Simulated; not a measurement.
# Photoelastic constants of CaO from strained cells, and the birefringence of a stressed (001) film

## Problem

Calcium oxide with the rock-salt structure is optically isotropic at rest. Stress in a layer removes that isotropy, and the designer of an optical coating or waveguide needs to know how much birefringence follows. The link is the photoelastic tensor, which can be obtained from the dielectric tensor computed for a few strained cells.

The cells were computed in the local density approximation (LDA), from a starting structure taken from the Crystallography Open Database. Here ε∞ is the electronic permittivity in the limit of zero frequency. Other symbols ε are strains, with ⊥ along the normal of the strained plane and ∥ within it.

| quantity | symbol | value | unit | origin |
| --- | --- | --- | --- | --- |
| optical permittivity at rest | ε_∞ | 3.8815 | – | computed [1] |
| imposed strain along [001] | ε | 1 | % | imposed in the run |
| strain across the axis | ε_t | −0.1910 | % | computed [2] |
| in-plane stress of a (001) film, tension positive | σ_c | 0.3 | GPa | chosen condition |

[1] Computed: unnamed code, plane waves and PAW, LDA, linear response at the zone centre, on cells relaxed at the same level.

[2] Computed: unnamed code, plane waves and PAW, LDA, atoms relaxed at each strain.

In two pairs of cells the plane is stretched or compressed by 1 %, and the normal is free to relax.

Rows under biaxial strain in the (001) plane: ε∞ along and across [001], and their inverses (computed: unnamed code, plane waves and PAW, LDA, linear response at the zone centre, on cells relaxed at the same level):

| ε∥ (%) | ε⊥ (%) | σ (GPa, tension +) | ε∞ along | ε∞ across | 1/ε∞ along | 1/ε∞ across |
| --- | --- | --- | --- | --- | --- | --- |
| −1.000 | 0.492 | −3.135 | 3.8783 | 3.8994 | 0.257845 | 0.256450 |
| 1.000 | −0.474 | 2.744 | 3.8843 | 3.8650 | 0.257447 | 0.258732 |

Rows under biaxial strain in the (111) plane: ε∞ along and across [111], and their inverses (computed: unnamed code, plane waves and PAW, LDA, linear response at the zone centre, on cells relaxed at the same level):

| ε∥ (%) | ε⊥ (%) | σ (GPa, tension +) | ε∞ along | ε∞ across | 1/ε∞ along | 1/ε∞ across |
| --- | --- | --- | --- | --- | --- | --- |
| −1.000 | 0.638 | −2.712 | 3.9123 | 3.8826 | 0.255604 | 0.257559 |
| 1.000 | −0.643 | 2.547 | 3.8547 | 3.8832 | 0.259424 | 0.257520 |

(a) Find p₁₁ and p₁₂ from the (001) cells.

(b) Find p₄₄ from the (111) cells.

(c) Predict the changes of ε∞ along and across the axis when uniaxial stress stretches the crystal by 1 % along [001].

(d) Find the birefringence n⊥ − n∥ of a (001) film under the given tensile stress.

## Solution

### The linear law and the (001) layer

The photoelastic tensor relates strain to the change of the inverse dielectric tensor B = 1/ε∞:

ΔBᵢ = Σⱼ pᵢⱼ εⱼ

The indices run over xx, yy, zz, yz, zx, xy, and the shear components are ε₄ = 2ε_yz and so on. The first approximation is to stop at first order in strain. Cubic symmetry leaves three constants, p₁₁, p₁₂ and p₄₄. Both atoms remain centres of inversion under uniform strain, so no internal displacement adds to the response.

For a (001) layer, ε₁ = ε₂ = ε∥ and ε₃ = ε⊥, with no shear. The third and first components of the law are

ΔB⊥ = p₁₁ε⊥ + 2p₁₂ε∥

ΔB∥ = p₁₂ε⊥ + (p₁₁ + p₁₂)ε∥

Along the series, B and ε⊥ are both power series in the imposed strain x. In a difference such as B(x) − B(−x) the even powers cancel, so the error begins at third order. The two equations are therefore applied to differences, tension row less compression row:

Δε⊥ = (−0.474 − 0.492)/100 = −0.009660

Δε∥ = (1.000 + 1.000)/100 = 0.02000

ΔB⊥ = 0.257447 − 0.257845 = −3.98×10⁻⁴

ΔB∥ = 0.258732 − 0.256450 = 0.00228

Subtracting the second equation from the first gives

ΔB⊥ − ΔB∥ = (p₁₁ − p₁₂)(Δε⊥ − Δε∥)

p₁₁ − p₁₂ = (−3.98×10⁻⁴ − 0.00228)/(−0.009660 − 0.02000) = 0.0903

Writing p₁₁ as (p₁₁ − p₁₂) + p₁₂ in the first equation isolates p₁₂:

p₁₂ = [ΔB⊥ − (p₁₁ − p₁₂)Δε⊥]/(Δε⊥ + 2Δε∥)

p₁₂ = (−3.98×10⁻⁴ + 8.723×10⁻⁴)/0.03034 = 0.0156

p₁₁ = 0.0903 + 0.0156 = 0.106

### Shear and the (111) layer

With unit normal m = (1,1,1)/√3, the strain tensor is

ε_ab = ε∥δ_ab + (ε⊥ − ε∥)m_a m_b

where δ_ab is the unit tensor. Every off-diagonal element is (ε⊥ − ε∥)/3, so ε₄ is twice that, and each off-diagonal element of ΔB is

b = 2p₄₄(ε⊥ − ε∥)/3

The diagonal elements of ΔB are all equal, say to a. Such a tensor has the value a + 2b along [111] and a − b across it. The difference is 3b:

ΔB⊥ − ΔB∥ = 2p₄₄(ε⊥ − ε∥)

Using differences between the two rows again, with strains in percent and a factor 100 to compensate:

p₄₄ = 100 × [(0.259424 − 0.255604) − (0.257520 − 0.257559)]/[2 × (−1.281 − 2.000)] = −0.0588

### Uniaxial stress along [001]

Now ε₃ = ε = 1 % and ε₁ = ε₂ = ε_t = −0.1910 %. The law gives

ΔB(axis) = p₁₁ε + 2p₁₂ε_t = (0.1060 − 0.005959) % = 0.1000 %

ΔB(across) = p₁₂ε + (p₁₁ + p₁₂)ε_t = (0.01560 − 0.02323) % = −0.00763 %

Here the percent sign means a factor 1/100. Adding each change to 1/ε∞ and inverting gives the change of permittivity:

Δε∞(axis) = 1/(1/3.8815 + 0.1000/100) − 3.8815 = −0.0150

Δε∞(across) = 1/(1/3.8815 − 0.00763/100) − 3.8815 = 0.00115

### Birefringence of the film

At small stress the strain difference δ = ε⊥ − ε∥ is proportional to the in-plane stress, and the (001) rows supply the ratio:

δ = (−0.009660 − 0.02000)/(2.744 + 3.135) × 0.3 = −0.00151

Both stresses are in GPa, so δ has no unit. Since B = 1/n², a small change obeys ΔB = −2Δn/n³. Inserting B⊥ − B∥ = (p₁₁ − p₁₂)δ and n = √ε∞ gives

Δn = n⊥ − n∥ = −½ ε∞^(3/2) (p₁₁ − p₁₂) δ

Δn = −½ × 3.8815^(3/2) × 0.0903 × (−0.00151) = 5.21×10⁻⁴

Tension lowers the index for light polarised in the plane relative to that along the normal. Light travelling along the normal sees two equal in-plane indices and no birefringence; the effect appears at oblique incidence or in a guided wave.

A (111) film behaves in the opposite way, because p₄₄ is negative: under tension its index is lower along the normal. In a film of mixed orientations the two contributions partly cancel, so the result above holds only for a (001) crystal layer.

### How far the numbers can be trusted

| quantity | estimate | reference | unit | estimate less reference |
| --- | --- | --- | --- | --- |
| change of ε∞ along the axis | −0.0150 | −0.0146 (a) | – | −4.0×10⁻⁴ |
| change of ε∞ across the axis | 0.00115 | 0.00100 (a) | – | +1.50×10⁻⁴ |

(a) Full calculation of the withheld runs, as in [1].

The reference is a full calculation of the uniaxially stressed cell at the same LDA level, not a measurement. It tests the tensor form and linearity for p₁₁ and p₁₂; p₄₄ does not enter.

Along the axis the predicted fall is too large by about 3 %. The likely cause is the second-order response, which the constants exclude but a single run at finite strain contains. The (001) rows show its size: from 3.8815 at rest, the in-plane ε∞ rises to 3.8994 under compression but falls only to 3.8650 under tension. Half the difference between the sizes of these two changes, about 0.0007, is an even term that weakens the fall under tension. The miss of 0.0004 has the same sign and order of size. This is an argument rather than a proof, since the strain state differs; uniaxial runs at larger strains of both signs exist and could settle it, but are not used here.

Across the axis the miss is 15 % of a very small change, left over when two larger terms nearly cancel. In absolute terms it is one to two units in the fourth decimal of ε∞, barely above the rounding of such differences, and supports no separate explanation.

The film's strain difference is about a tenth of that in the 1 % rows, so second-order terms matter much less there. The larger doubt is the LDA itself. Its small band gap makes ε∞ too large, and at fixed p₁₁ − p₁₂ and strain Δn grows as the power 3/2 of ε∞, so a small relative excess in ε∞ raises Δn by one and a half times as much. The errors of the photoelastic constants and of the elastic stiffness come on top, and this comparison cannot reveal them. The computed birefringence is thus best read as about 5×10⁻⁴ for light well below the band gap; near the gap the constants disperse strongly and can even change sign.

Measured cost of this study's runs, whether or not they are used above (LDA, CaO, 2 atoms, k-mesh 8×8×8, cutoff 420 eV), all on 4 threads of Intel Xeon at 2.50GHz (Skylake/Cascade Lake), shared host:

| run | runs | wall time |
| --- | --- | --- |
| cell relaxation | 36 | 1.5 to 24 s each |
| DFPT phonons | 34 | 14 to 57 s each |
